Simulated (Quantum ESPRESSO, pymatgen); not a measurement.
# How much do settings move the PBEsol cell of LaMg?, part 2 of 2

The experiment: a structure determination of LaMg (Journal de Physique (Paris) 46 621 1985; from the Crystallography Open Database) gives coordinates of symmetry Pm-3m and, in the standard setting, a = 3.9600 Å; the temperature isn't stated. Of 2 other database entries left by a screen for date, conditions and known doubts (one for each paper, copies merged, outliers from papers on other subjects dropped), 2 agree within 0.3 % on the edges; their volumes differ by +0.4 to +0.8 %. The edges are given to two decimals, so volume errors under about 0.4 % aren't resolved. The calculations give a static lattice, without the thermal and zero-point expansion that the measured cell holds, so a cell somewhat smaller than measured can be the better one. The base settings aren't converged: a denser mesh moves the PBEsol volume by -0.3 %. Before PBEsol is judged against this, how far do numerical settings move its result?

Plane-wave DFT relaxations.

So far. Step 3 (PBEsol, k-mesh 4×4×4): PBEsol, k-mesh 4×4×4: volume error -5.6 %, against -3.5 % for PBEsol; the edges move by 0.72 % at most. Step 4 (PBEsol, cutoff 735 eV): PBEsol, cutoff 735 eV: volume error -3.6 %, against -3.5 % for PBEsol; the edges move by 0.00 % at most.

### Step 5. PBEsol, cutoff 408 eV

Level of this step: DFT, PBEsol, plane waves, GBRV 1.5 ultrasoft potentials, scalar-relativistic, no spin, cell and ions relaxed at zero pressure, no thermal or zero-point expansion (Quantum ESPRESSO).

This run takes the base input with another plane-wave cutoff, for wavefunctions and density alike. Stress converges more slowly with the basis than energy does, so cells feel a low cutoff first.

The input, pw.in:

```
&control
  calculation = 'vc-relax'
  pseudo_dir = './'
  outdir = './tmp'
  disk_io = 'none'
  tstress = .true.
  tprnfor = .true.
  forc_conv_thr = 3.89e-04
  etot_conv_thr = 1.0e-4
  nstep = 60
/
&system
  ibrav = 0
  nat = 2
  ntyp = 2
  ecutwfc = 30
  ecutrho = 180
  occupations = 'smearing'
  smearing = 'fd'
  degauss = 0.00367
/
&electrons
  conv_thr = 1.0e-08
  mixing_beta = 0.4
  electron_maxstep = 120
/
&ions
/
&cell
  press_conv_thr = 0.15
/
ATOMIC_SPECIES
  La 138.905 la_pbesol_v1.uspp.F.UPF
  Mg 24.305 mg_pbesol_v1.4.uspp.F.UPF
CELL_PARAMETERS angstrom
  3.96000000 0.00000000 0.00000000
  0.00000000 3.96000000 0.00000000
  0.00000000 0.00000000 3.96000000
ATOMIC_POSITIONS crystal
  La 0.00000000 0.00000000 0.00000000
  Mg 0.50000000 0.50000000 0.50000000
K_POINTS automatic
  8 8 8 0 0 0
```

Command:

```bash
> OMP_NUM_THREADS=1 mpirun -n 4 pw.x -nk 4 -in pw.in > pw.x.log
```

The log of the run:

```text
[banner, memory and clock lines left out]
Program PWSCF v.7.5 starts

          URL

     Message from routine setup:
     using ibrav=0 with symmetry is DISCOURAGED, use correct ibrav instead

     G-vector sticks info

     bravais-lattice index     =            0
     lattice parameter (alat)  =       7.4833  a.u.
     unit-cell volume          =     419.0657 (a.u.)^3
     number of atoms/cell      =            2
[...]
Computing stress (Cartesian axis) and pressure

     negative rho (up, down):  5.977E-02 0.000E+00
          total   stress  (Ry/bohr**3)                   (kbar)     P=      -16.52
[...]
0.00000000  -0.00011232   0.00000000            0.00      -16.52        0.00
   0.00000000   0.00000000  -0.00011232            0.00        0.00      -16.52

     Message from routine punch:
     Nothing written, as per user request (disk_io='none')

     [... timings left out ...]
[key lines of the parts left out:]
!    total energy              =    -227.30959685 Ry
the Fermi energy is     9.3329 ev
convergence has been achieved in  10 iterations
```

Run time: 20 s. Hardware: 4 MPI ranks of Arm Neoverse V2, shared host; peak memory 0.42 GiB; 78 s of CPU time.

Conventional cell: a = 3.8545 Å (-2.66 %); volume 28.634 Å³ an atom.

The last calculation, on a fresh basis, leaves -1.65 GPa. So large a residue means that the walk and the final basis disagree, and the cell can't be trusted at this setting.

PBEsol, cutoff 408 eV: volume error -7.8 %, against -3.5 % for PBEsol; the edges move by 1.48 % at most.

It is left out of the comparison.

### Step 6. PBEsol, k-mesh 10×10×10

This run takes the base input with another k-mesh, to see whether the cell has converged in Brillouin-zone sampling.

pw.in: that of step 5 with these lines changed.

```diff
@@ -15,4 +15,4 @@
   ntyp = 2
-  ecutwfc = 30
-  ecutrho = 180
+  ecutwfc = 40
+  ecutrho = 240
   occupations = 'smearing'
@@ -42,2 +42,2 @@
 K_POINTS automatic
-  8 8 8 0 0 0
+  10 10 10 0 0 0
```

The log of the run:

```text
[banner, memory and clock lines left out]
Program PWSCF v.7.5 starts

          URL

     Message from routine setup:
     using ibrav=0 with symmetry is DISCOURAGED, use correct ibrav instead

     G-vector sticks info

     bravais-lattice index     =            0
     lattice parameter (alat)  =       7.4833  a.u.
     unit-cell volume          =     419.0657 (a.u.)^3
     number of atoms/cell      =            2
[...]
Computing stress (Cartesian axis) and pressure

     negative rho (up, down):  5.906E-02 0.000E+00
          total   stress  (Ry/bohr**3)                   (kbar)     P=        0.08
[...]
0.00000000   0.00000053   0.00000000            0.00        0.08        0.00
   0.00000000   0.00000000   0.00000053            0.00        0.00        0.08

     Message from routine punch:
     Nothing written, as per user request (disk_io='none')

     [... timings left out ...]
[key lines of the parts left out:]
!    total energy              =    -227.32136308 Ry
the Fermi energy is     8.8701 ev
convergence has been achieved in  12 iterations
```

It took 41 s on 4 MPI ranks; peak memory 0.58 GiB; 2.7 min of CPU time.

Conventional cell: a = 3.9082 Å (-1.31 %); volume 29.847 Å³ an atom.

PBEsol, k-mesh 10×10×10: volume error -3.9 %, against -3.5 % for PBEsol; the edges move by 0.11 % at most.

### Step 7. PBEsol (QE, PseudoDojo)

Quantum ESPRESSO runs PBEsol again with another set of potentials, PseudoDojo 0.4.1 norm-conserving, and a cutoff of 1143 eV that wasn't tested.

pw.in: that of step 6 with these lines changed.

```diff
@@ -15,4 +15,4 @@
   ntyp = 2
-  ecutwfc = 40
-  ecutrho = 240
+  ecutwfc = 84
+  ecutrho = 336
   occupations = 'smearing'
@@ -32,4 +32,4 @@
 ATOMIC_SPECIES
-  La 138.905 la_pbesol_v1.uspp.F.UPF
-  Mg 24.305 mg_pbesol_v1.4.uspp.F.UPF
+  La 138.905 La.upf
+  Mg 24.305 Mg.upf
 CELL_PARAMETERS angstrom
@@ -42,2 +42,2 @@
 K_POINTS automatic
-  10 10 10 0 0 0
+  8 8 8 0 0 0
```

The log of the run:

```text
[banner, memory and clock lines left out]
Program PWSCF v.7.5 starts

          URL

     Message from routine setup:
     using ibrav=0 with symmetry is DISCOURAGED, use correct ibrav instead

     G-vector sticks info

     bravais-lattice index     =            0
     lattice parameter (alat)  =       7.4833  a.u.
     unit-cell volume          =     419.0657 (a.u.)^3
     number of atoms/cell      =            2
[...]
Total force =     0.000000     Total SCF correction =     0.000000

     Computing stress (Cartesian axis) and pressure

          total   stress  (Ry/bohr**3)                   (kbar)     P=       -0.36
[...]
0.00000000  -0.00000242   0.00000000            0.00       -0.36        0.00
   0.00000000   0.00000000  -0.00000242            0.00        0.00       -0.36

     Message from routine punch:
     Nothing written, as per user request (disk_io='none')

     [... timings left out ...]
[key lines of the parts left out:]
!    total energy              =    -188.84911554 Ry
the Fermi energy is     8.9158 ev
convergence has been achieved in   9 iterations
```

Run time: 63 s. Hardware: 4 MPI ranks; peak memory 0.33 GiB; 4.2 min of CPU time.

Conventional cell: a = 3.9082 Å (-1.31 %); volume 29.846 Å³ an atom.

PBEsol (QE, PseudoDojo): volume error -3.9 %, against -3.5 % for PBEsol; the edges move by 0.11 % at most.

### Step 8. All runs together

```csv
run,Δa (%),ΔV (%),wall time
PBEsol,-1.20,-3.5,28 s
"PBEsol, k-mesh 4×4×4",-1.91,-5.6,19 s
"PBEsol, cutoff 735 eV",-1.20,-3.6,46 s
"PBEsol, k-mesh 10×10×10",-1.31,-3.9,41 s
"PBEsol (QE, PseudoDojo)",-1.31,-3.9,63 s
```

Quantum ESPRESSO times are on 4 MPI ranks of Arm Neoverse V2, shared host.

### Step 9. Outcome

| Quantity | Value |
| --- | --- |
| measured volume | 31.050 Å³ an atom |
| PBEsol, base settings | 29.947 Å³ an atom (-3.5 %) |
| range over the runs of the table | -5.6 to -3.5 % |

Among the runs of the table, settings and potentials move the PBEsol volume by 2.1 points at most (PBEsol, k-mesh 4×4×4) and single edges by 0.72 %, against a volume error of -3.5 % in the base run. A denser mesh and a higher cutoff move no edge by more than 0.12 %, so the base run isn't converged beyond that, and a plateau wasn't shown. With other potentials the volume differs by -0.3 points (PBEsol (QE, PseudoDojo)); their own cutoffs and meshes weren't tested, so this compares set-ups and not programs. Thermal and zero-point motion add to the measured volume, from a few tenths of a percent in stiff or open networks to a few percent in soft salts, soft metals and crystals of the lightest elements. A static lattice lacks it, so the fair target lies below the measured volume, by an amount that wasn't calculated. The other entries differ from the reference by up to 0.8 % in volume. The series held 9 more runs that this account leaves out, of which 2 used unsound settings on purpose. Their results may lie outside the ranges given here.

[Logs are printed without paths, hosts, clocks, repeated set-up lines and the standing remarks that a program may print on its own settings, such as how far it seeks lower states.]

[Hosts, paths, dates, database ids (printed as entryN), source tags and the programs' standing remarks are cut or masked in the printed files.]

[Quantum ESPRESSO's closing line is left out.]
